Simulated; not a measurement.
All by the program, LDA, independent particles, without spin-orbit coupling, without spin polarisation; meshes and broadenings differ.

Task: Order these by electronic dielectric constant ε∞ (mean of the axes), highest first.
A. GaAs (F-43m), 22.6 Å³ an atom
B. Ga2O3 (C2/m), 10.4 Å³ an atom
C. SiO2 (P3_121), 12.6 Å³ an atom
D. BaZrO3 (Pm-3m), 14.7 Å³ an atom

Result: A (15.88), D (5.11), B (4.26), C (2.63).

For reference: Ga2O3, least direct gap 2.35 eV, ε∞ = 4.21 along the first axis, strongest peak along the first axis at 9.40 eV; SiO2, least direct gap 6.07 eV, ε∞ = 2.62 along the first axis, strongest peak along the first axis at 10.04 eV; BaZrO3, least direct gap 3.32 eV, ε∞ = 5.11 along the first axis, strongest peak along the first axis at 6.23 eV; GaAs, least direct gap 0.28 eV, ε∞ = 15.88 along the first axis, strongest peak along the first axis at 4.14 eV.

Wall times in the study that this comes from, which may hold more runs than are used here (cutoff 420 eV), on shared hosts:

| run | level | formula | atoms | k-mesh | dense mesh | hardware | wall time |
| --- | --- | --- | --- | --- | --- | --- | --- |
| SCF and bands | PBE | Ga2O3 | 10 | 8×8×4 | – | 4 threads of Arm Neoverse V1 | 13 s |
| SCF and optical response | LDA | Ga2O3 | 10 | 8×8×4 | 8×8×6 | 4 threads of Arm Neoverse V1 | 3 min |
| SCF and bands | PBE | SiO2 | 9 | 5×5×4 | – | 4 threads of Arm Neoverse V1 | 5.8 s |
| SCF and optical response | LDA | SiO2 | 9 | 5×5×4 | 6×6×4 | 4 threads of Arm Neoverse V1 | 46 s |
| SCF and bands | PBE | BaZrO3 | 5 | 5×5×5 | – | 4 threads of AMD EPYC 9R45 (Zen 5) | 6.5 s |
| SCF and optical response | LDA | BaZrO3 | 5 | 5×5×5 | 6×6×6 | 4 threads of AMD EPYC 9R45 (Zen 5) | 6.1 s |
| SCF and bands | PBE | GaAs | 2 | 7×7×7 | – | 4 threads of Intel Xeon Platinum 8488C (Sapphire Rapids) | 2.3 s |
| SCF and optical response | LDA | GaAs | 2 | 7×7×7 | 8×8×8 | 4 threads of Intel Xeon Platinum 8488C (Sapphire Rapids) | 10 s |
